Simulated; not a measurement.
# EuO: parallel and opposed starts

Does EuO prefer parallel or opposed moments?

Program: an electronic-structure code. Level of theory: PBEsol with U = 6 eV on Eu f; plane-wave spin-polarised DFT, collinear, default PAW files, self-consistent single point. Results are calculated unless marked as measured.

### Step 1. Starting point

Symmetry: Fm-3m, No. 225, cubic system. The conventional cell has a = 5.144 Å, b = 5.144 Å, c = 5.144 Å, α = 90.00°, β = 90.00°, γ = 90.00°. Nearest to Eu lie 6 O at 2.57 Å. Nearest to O lie 6 Eu at 2.57 Å. Farther neighbours and most contacts between anions are not listed.

### Step 2. Start 1: ferro +

A self-consistent run from these starting moments shows which magnetic state they lead to.

All moments start parallel, the simplest order.

input.yaml reads:

```yaml
crystal:
  lattice:
    - [0.0, 2.57195, 2.57195]
    - [2.57195, 0.0, 2.57195]
    - [2.57195, 2.57195, 0.0]
  atoms:
    - { symbol: Eu, position: [0.0, 0.0, 0.0], spin: 7.0 }
    - { symbol: O, position: [0.5, 0.5, 0.5] }
magnetization:
  spin_polarized: true
kpoints:
  mp_grid: { grid: [10, 10, 10] }
hamiltonian:
  xc: pbesol
  hubbard:
    sites: [{ species: Eu, l: f, u_eff: 6.0 }]
    projectors: ortho-atomic
scf:
  occupations: { method: fermi_dirac, width: 0.1 }
  lower_state_search: "off"
checkpoint:
  write: ground.run
  compress: false
  write_wavefunctions: false
  write_every: 100000
```

The run is started by

```bash
> dft run input.yaml --threads 4 --pin off --max-ram 8192MiB --backend cpu --events-out ev --progress --plain --runs-dir out
```

Numbers of over 12 decimals in the logs are rounded to 6 here.

The program printed:

```text
Engine: dft, x86_64-unknown-linux-gnu
Pseudopotentials: kind: paw
Pseudopotential: Eu, paw, valence charge 17, recommended cutoff 420 eV (normal), Eu.paw
Pseudopotential: O, paw, valence charge 6, recommended cutoff 420 eV (normal), O.paw
Functional definition: PBEsol
  exchange = pbesol_x
  correlation = pbesol_c
Crystal: 2 atoms, lattice volume = 34.027 Å³
Basis set: ecut = 420 eV, 645 PW (Γ)
Bands: 19, of which v1, the nominal top of the filled ones, is band 12 counted from 1 (11 counted from 0)
Symmetry: 48 space group operations
Space group: Fm-3m (ITA 225), of the structure as read, at distance tolerance 3.2e-5 Å
Magnetic group: BNS 225.116 (UNI 1618), of the structure as read, at distance tolerance 3.2e-5 Å
k-points: 47 of 1000
Non-local potential: Eu, projectors of the file, l = 0: 3, l = 1: 2, l = 2: 2, l = 3: 3
Non-local potential: O, projectors of the file, l = 0: 2, l = 1: 2, l = 2: 1
PAW form: soft (Blöchl's): semilocal exchange-correlation on the pseudo side does not see the compensation charge
PAW frozen core: Eu, regenerated for the run's functional, and the local potential with it (the file was generated under x = pbe(κ = 0.804, μ = 0.219515), c = pbe(β = 0.066725))
PAW frozen core: O, regenerated for the run's functional, and the local potential with it (the file was generated under x = pbe(κ = 0.804, μ = 0.219515), c = pbe(β = 0.066725))
PAW one-centre angular grid: Eu, 590 points (default); XC on 64 Gauss nodes
PAW one-centre angular grid: O, 110 points (default); XC on 64 Gauss nodes
Initial density: superposition of atomic densities (chi_scale 0.1, normalization cell)
Starting moments: Σ|m| = 7 μB on 1 of 2 sites
Initial wavefunctions: pseudopotential atomic-orbital guess
Functional: x = pbesol(κ = 0.804, μ = 0.123457), c = pbesol(β = 0.046)
SCF iter   1: F=—  HF=-9226.945802 eV  |F-HF|=—  |Δ(HF+E_count)|=         —  Δρ=3.51e-1 (↑3.51e-1 ↓2.73e-1)  dr2=6.36e0  dr2_m=2.94e1  M=7.000 μB ∫|m|=7.216 μB  β_m=1.00  ethr=3.10e-3  ⟨swp⟩=5.2  Hψ=7241  notcnv=0
preconditioner: auto → none  [insulator: Δε(μ)=1.664 eV  Ē_g=14.776 eV  σ=0.100 eV  W_gap=1.00  n_scr=14 (ndim 8)  ℏωp=29.2 eV  f_vac=0.000  D(μ)=0.00/eV (n_scr^D=0)  ε∞_Penn≈4.9]
SCF iter   2: F=—  HF=-9219.458815 eV  |F-HF|=—  |Δ(HF+E_count)|=    7.49e0  Δρ=4.96e-2 (↑4.96e-2 ↓3.07e-2)  dr2=3.78e-1  dr2_m=3.59e-1  M=7.000 μB ∫|m|=7.226 μB  β_m=1.00  ethr=3.10e-3  ⟨swp⟩=3.1  Hψ=5153  notcnv=0  defer=96
SCF iter   3: F=—  HF=-9222.016995 eV  |F-HF|=—  |Δ(HF+E_count)|=    2.56e0  Δρ=1.72e-2 (↑1.72e-2 ↓1.07e-2)  dr2=1.35e-1  dr2_m=1.39e-2  M=7.000 μB ∫|m|=7.210 μB  β_m=1.00  ethr=1.64e-3  ⟨swp⟩=3.5  Hψ=3938  notcnv=0  defer=100
SCF iter   4: F=—  HF=-9225.166105 eV  |F-HF|=—  |Δ(HF+E_count)|=    3.15e0  Δρ=7.38e-3 (↑7.15e-3 ↓7.38e-3)  dr2=1.40e-2  dr2_m=9.16e-3  M=7.000 μB ∫|m|=7.211 μB  β_m=0.30  ethr=5.86e-4  ⟨swp⟩=3.0  Hψ=4067  notcnv=0  defer=108
Mixer restart at iter 4: flushing history
spin-set hold released at iteration 4 (site moments contracting): the magnetisation degrees of freedom join the quasi-Newton model from the next iteration; the mixer history was flushed
SCF iter   5: F=—  HF=-9226.650764 eV  |F-HF|=—  |Δ(HF+E_count)|=    1.48e0  Δρ=8.26e-3 (↑4.78e-3 ↓8.26e-3)  dr2=1.46e-2  dr2_m=8.83e-3  M=7.000 μB ∫|m|=7.205 μB  β_m=0.65  ethr=6.09e-5  ⟨swp⟩=2.4  Hψ=3740  notcnv=0  defer=118
SCF iter   6: F=—  HF=-9228.001140 eV  |F-HF|=—  |Δ(HF+E_count)|=    1.35e0  Δρ=2.19e-2 (↑2.19e-2 ↓5.26e-3)  dr2=1.50e-1  dr2_m=3.42e-2  M=7.000 μB ∫|m|=7.203 μB  β_m=0.48  ethr=6.09e-5  ⟨swp⟩=4.5  Hψ=5416  notcnv=0  defer=147
SCF iter   7: F=—  HF=-9227.951704 eV  |F-HF|=—  |Δ(HF+E_count)|=   4.94e-2  Δρ=3.40e-3 (↑3.40e-3 ↓2.44e-3)  dr2=4.54e-4  dr2_m=2.59e-3  M=7.000 μB ∫|m|=7.202 μB  β_m=0.64  ethr=6.09e-5  ⟨swp⟩=3.0  Hψ=4177  notcnv=0  defer=144
SCF iter   8: F=—  HF=-9227.954545 eV  |F-HF|=—  |Δ(HF+E_count)|=   2.84e-3  Δρ=1.55e-3 (↑1.55e-3 ↓1.07e-3)  dr2=6.56e-4  dr2_m=3.96e-4  M=7.000 μB ∫|m|=7.203 μB  β_m=0.66  ethr=1.97e-6  ⟨swp⟩=2.5  Hψ=3040  notcnv=0  defer=130
SCF iter   9: F=—  HF=-9227.954783 eV  |F-HF|=—  |Δ(HF+E_count)|=   2.38e-4  Δρ=1.06e-3 (↑1.06e-3 ↓1.00e-3)  dr2=1.33e-3  dr2_m=1.64e-5  M=7.000 μB ∫|m|=7.206 μB  β_m=0.47  ethr=1.97e-6  ⟨swp⟩=2.5  Hψ=3081  notcnv=0  defer=130
SCF iter  10: F=—  HF=-9227.954536 eV  |F-HF|=—  |Δ(HF+E_count)|=   2.46e-4  Δρ=3.41e-4 (↑3.41e-4 ↓3.21e-4)  dr2=1.24e-4  dr2_m=4.48e-6  M=7.000 μB ∫|m|=7.205 μB  β_m=0.69  ethr=1.97e-6  ⟨swp⟩=2.2  Hψ=2415  notcnv=0  defer=130
SCF iter  11: F=—  HF=-9227.954516 eV  |F-HF|=—  |Δ(HF+E_count)|=   2.09e-5  Δρ=6.91e-5 (↑6.91e-5 ↓4.65e-5)  dr2=3.28e-6  dr2_m=2.62e-7  M=7.000 μB ∫|m|=7.205 μB  β_m=0.84  ethr=5.38e-7  ⟨swp⟩=2.3  Hψ=2112  notcnv=0  defer=130
SCF iter  12: F=—  HF=-9227.954516 eV  |F-HF|=—  |Δ(HF+E_count)|=   7.72e-8  Δρ=1.11e-5 (↑1.11e-5 ↓3.45e-6)  dr2=2.92e-8  dr2_m=1.30e-8  M=7.000 μB ∫|m|=7.205 μB  β_m=0.92  ethr=4.35e-10  ⟨swp⟩=7.1  Hψ=9376  notcnv=0
SCF iter  13: F=-9227.954516 eV  HF=-9227.954516 eV  |F-HF|=2.89e-10  |Δ(HF+E_count)|=   4.95e-9  Δρ=1.39e-6 (↑1.39e-6 ↓4.63e-7)  dr2=4.57e-10  dr2_m=2.48e-10  M=7.000 μB ∫|m|=7.205 μB  ethr=1.27e-10  ⟨swp⟩=1.7  Hψ=4429  notcnv=0
SCF 1 converged in 13 iterations: F = -9227.954516 eV  dr2 = 4.57e-10
  greatest PAW one-centre occupation: 1.000 electrons in one spin orbital (limit 2), on the Eu atom at site 0 (counted from 0), in its partial waves of l = 0
SCF converged after 13 iterations
Magnetization: 7.0000 μB (15.0000 up, 8.0000 down)
Absolute magnetization: 7.2052 μB (∫|ρ↑−ρ↓|, with the PAW one-centre terms)
Spin contamination: 0.0145 ħ² per cell (⟨S²⟩ above its minimum at these occupations)
Per-site moments (μB) at R_I (Å): [(6.754249, 1.060929), (-0.089114, 1.060929)]
Free energy (F): -9227.954516 eV
Harris-Foulkes:  -9227.954516 eV  (|F-HF|=2.89e-10)
Internal energy: -9227.951461 eV  (E = F + TS)
E sigma→0 (E₀):  -9227.952989 eV
Entropy (-TS):   -0.003054 eV (-1.527 meV/atom)
Fermi energy:    12.841369 eV
--- Per-component energies (eV) ---
  E_band       = 51.374192
  E_kinetic    = 526.246418
  E_local      = -1968.507992  (includes V_loc(G=0)·N_el)
  E_nonlocal   = 530.285653
  E_hartree    = 771.898945
  E_xc         = -249.476606
  E_vxc        = -296.830117  (∫ρ·V_xc dr)
  E_hubbard    = 0.279954  (on-site DFT+U / exact-exchange correction)
  E_vhub       = -20.270499  (the Hubbard potential's part of the band-sum identity)
  E_paw        = -6442.507434  (= ΣΔE_a)
  E_vpaw       = -263.349527  (= ΣTr[D̂ρ^β])
  E_aug_tail   = 0.002400  (compensation charges beyond the density's cutoff)
  E_ewald      = -2396.794917
  E_core_change = 0.622119  (= ΣΔE_core)
  E_smearing   = -0.003054  (= −TS)
  E_closure    = 0.000000  (closes the sum)
  Σ components = -9227.954516   (vs F -9227.954516, Δ=0.00e0)
Occupation matrices written to <dir>
```

Wall time 2.1 s (4 threads of Intel Xeon 6975P-C (Granite Rapids), shared host); peak memory 0.37 GiB; 4.1 s of CPU time.

Site moment by atom:

```tsv
atom	site moment (μB)
Eu1	6.75
O2	-0.09
```

The run ends ferromagnetic, with moments up to 6.75 μB.

### Step 3. Start 2: antiferro q=(0,1/2,1/2) +−

Wavevectors q are in fractions of the reciprocal vectors of the first cell as typed.

Now an order with opposed moments, at the same cutoff and smearing.

The cell is doubled to 4 atoms to hold this order.

input.yaml, the sections that differ from step 2:

```yaml
crystal:
  lattice:
    - [0.0, 2.57195, 2.57195]
    - [5.1439, 0.0, 5.1439]
    - [5.1439, 2.57195, 2.57195]
  atoms:
    - { symbol: Eu, position: [0.0, 0.0, 0.0], spin: 7.0 }
    - { symbol: Eu, position: [0.0, 0.5, 0.0], spin: -7.0 }
    - { symbol: O, position: [0.5, 0.0, 0.5] }
    - { symbol: O, position: [0.5, 0.5, 0.5] }
kpoints:
  mp_grid: { grid: [10, 5, 10] }
# magnetization, hamiltonian, scf, checkpoint: as in step 2
```

The program printed:

```text
[...]
Crystal: 4 atoms, lattice volume = 68.053 Å³
Basis set: ecut = 420 eV, 1297 PW (Γ)
Bands: 36, of which v1, the nominal top of the filled ones, is band 23 counted from 1 (22 counted from 0)
Symmetry: 16 space group operations
[...]
k-points: 63 of 500
[...]
Starting moments: Σ|m| = 14 μB on 2 of 4 sites
Starting magnetic order: antiferromagnet; a translation exchanges its spin sublattices: spin-degenerate at every k-point
[...]
SCF iter   1: F=—  HF=-18454.240820 eV  |F-HF|=—  |Δ(HF+E_count)|=         —  Δρ=3.15e-1 (↑3.15e-1 ↓3.15e-1)  dr2=1.28e1  dr2_m=5.91e1  M=0.000 μB ∫|m|=14.142 μB  β_m=1.00  ethr=3.10e-3  ⟨swp⟩=5.0  Hψ=8273  notcnv=0  defer=12
[...]
spin=Collinear: Resta preconditioning applied to the charge; magnetization (m = ρ↑ − ρ↓) channel mixes plain (no charge-response kernel on spin).
SCF iter   2: F=—  HF=-18438.730391 eV  |F-HF|=—  |Δ(HF+E_count)|=    1.55e1  Δρ=4.91e-2 (↑4.91e-2 ↓4.91e-2)  dr2=2.52e0  dr2_m=9.79e-1  M=0.000 μB ∫|m|=14.088 μB  β_m=1.00  ethr=3.10e-3  ⟨swp⟩=3.0  Hψ=6384  notcnv=0  defer=434
[...]
SCF iter  15: F=-18455.859712 eV  HF=-18455.859712 eV  |F-HF|=7.38e-9  |Δ(HF+E_count)|=   4.95e-6  Δρ=5.30e-6 (↑5.30e-6 ↓5.30e-6)  dr2=5.14e-9  dr2_m=1.48e-8  M=0.000 μB ∫|m|=14.026 μB  ethr=2.17e-10  ⟨swp⟩=14.3  Hψ=14457  notcnv=0
SCF 1 converged in 15 iterations: F = -18455.859712 eV  dr2 = 5.14e-9
[...]
SCF converged after 15 iterations
Magnetization: 0.0000 μB (23.0000 up, 23.0000 down)
Absolute magnetization: 14.0272 μB (∫|ρ↑−ρ↓|, with the PAW one-centre terms)
[...]
Per-site moments (μB) at R_I (Å): [(6.740549, 1.060929), (-6.740549, 1.060929), (0.030170, 1.060929), (-0.030170, 1.060929)]
Free energy (F): -18455.859712 eV
[...]
Internal energy: -18455.857038 eV  (E = F + TS)
E sigma→0 (E₀):  -18455.858375 eV
Entropy (-TS):   -0.002674 eV (-0.668 meV/atom)
Fermi energy:    12.914458 eV
[...]
Occupation matrices written to <dir>
```

Wall time 2.8 s (4 threads); peak memory 0.62 GiB; 9.4 s of CPU time.

Site moment by atom:

```tsv
atom	site moment (μB)
Eu1	6.74
Eu2	-6.74
O3	0.03
O4	-0.03
```

The run ends antiferromagnetic, with moments up to 6.74 μB, 12.3 meV an atom above the first run in free energy.

### Step 4. Order 3, typed as antiferro q=(0,0,1/2) +−

A self-consistent run from these starting moments shows which magnetic state they lead to.

This order needs a doubled cell of 4 atoms.

This run holds the same structure in another cell (b 7.275 → 3.637 Å, c 6.300 → 7.275 Å, α 30.0 → 60.0°, β 54.7 → 60.0°).

input.yaml, the sections that differ from step 3:

```yaml
crystal:
  lattice:
    - [0.0, 2.57195, 2.57195]
    - [2.57195, 0.0, 2.57195]
    - [5.1439, 5.1439, 0.0]
  atoms:
    - { symbol: Eu, position: [0.0, 0.0, 0.0], spin: 7.0 }
    - { symbol: Eu, position: [0.0, 0.0, 0.5], spin: -7.0 }
    - { symbol: O, position: [0.5, 0.5, 0.25] }
    - { symbol: O, position: [0.5, 0.5, 0.75] }
kpoints:
  mp_grid: { grid: [10, 10, 5] }
# magnetization, hamiltonian, scf, checkpoint: as in step 3
```

The program printed:

```text
[...]
Crystal: 4 atoms, lattice volume = 68.053 Å³
Basis set: ecut = 420 eV, 1297 PW (Γ)
Bands: 36, of which v1, the nominal top of the filled ones, is band 23 counted from 1 (22 counted from 0)
Symmetry: 12 space group operations
[...]
k-points: 58 of 500
[...]
Starting moments: Σ|m| = 14 μB on 2 of 4 sites
[...]
Per-site moments (μB) at R_I (Å): [(6.745662, 1.060929), (-6.745662, 1.060929), (3.530765205335468e-16, 1.060929), (-4.4218645949142536e-16, 1.060929)]
Free energy (F): -18455.861885 eV
[...]
Internal energy: -18455.859455 eV  (E = F + TS)
E sigma→0 (E₀):  -18455.860670 eV
Entropy (-TS):   -0.002429 eV (-0.607 meV/atom)
Fermi energy:    12.898510 eV
[...]
Occupation matrices written to <dir>
[key lines of the parts left out:]
SCF converged after 15 iterations
Magnetization: 0.0000 μB (23.0000 up, 23.0000 down)
```

Elapsed: 2.3 s, on 4 threads; peak memory 0.59 GiB.

Site moment by atom:

```tsv
atom	site moment (μB)
Eu1	6.75
Eu2	-6.75
O3	0.00
O4	0.00
```

The run ends antiferromagnetic, with moments up to 6.75 μB, 11.8 meV an atom above the first run in free energy.

### Step 5. Ranking

Lowest of the starts tried; no proof of the ground state. Ranking, by row:

```tsv
typed order	final state	order kept	energy over the lowest (meV an atom)	energy (meV a magnetic atom)	largest moment (μB)	net moment (μB a cell)	atoms
ferro +	ferromagnetic	yes	0	0	6.754	7	2
antiferro q=(0,0,1/2) +-	antiferromagnetic	yes	11.79	23.57	6.746	0	4
antiferro q=(0,1/2,1/2) +-	antiferromagnetic	yes	12.33	24.66	6.741	0	4
```

### Step 6. Against a Heisenberg model

Couplings from a run on the lowest state (constrained moments), the nearest shells, then any above a tenth of the largest J:

```tsv
pair	distance (Å)	mean J (meV)	range within the shell (meV)
Eu–Eu	3.64	1.51	0
Eu–Eu	5.14	0.421	0
Eu–Eu	6.30	0.0181	0
Eu–Eu	7.27	0.0173	0
Eu–Eu	8.13	0.0174	0
Eu–Eu	8.91	4.3e-4	0
Eu–Eu	9.62	0.00168	0
Eu–Eu	10.29	0.00655	0
```

With E = −Σ J e·e over ordered pairs, summed pair by pair out to 10.91 Å, the orders cost (meV a magnetic atom):

```tsv
typed order	self-consistent	from the couplings
ferro +	0.0	0.0
antiferro q=(0,0,1/2) +-	23.6	24.2
antiferro q=(0,1/2,1/2) +-	24.7	25.5
```

### Step 7. What came out

| Item | Value |
| --- | --- |
| lowest state found | ferromagnetic (typed ferro +) |
| largest site moment in that state | 6.75 μB |
| net moment a cell in that state | 7 μB |
| next state | antiferromagnetic, 23.6 meV a magnetic atom higher |

In words: Of the runs that finished, the ferromagnetic state from the start «ferro +» lies lowest, with moments up to 6.75 μB, 24 meV a magnetic atom below the next, an antiferromagnetic state. The moments on Eu change by no more than 1 % between the orders, so they keep their size. The couplings rank the orders as the self-consistent runs do; the largest miss is 0.793 meV, on an order at 24.7 meV.

Caveats: Only 3 distinct end states were reached, which is no proof of the ground state: further patterns and wavevectors are not in the ranking. The cell is a database entry; whether it is the phase that this substance takes at low temperature was not checked, so the results belong to this structure alone. The program's own search for lower states was off in the run that this rests on. The 4f shell is half filled, so it carries no orbital moment to first order.

[Logs and program files are shortened in this print: banners, set-up blocks, solver, clock and traceback lines can be left out without a mark of their own.]

[Logs are printed without paths, hosts, clocks, repeated set-up lines and the standing remarks that a program may print on its own settings, such as how far it seeks lower states.]

[Hosts, paths, dates, database ids (printed as entryN), source tags and the programs' standing remarks are cut or masked in the printed files.]

[Where a cell is said to come from a database of computed structures, the database is the Materials Project.]
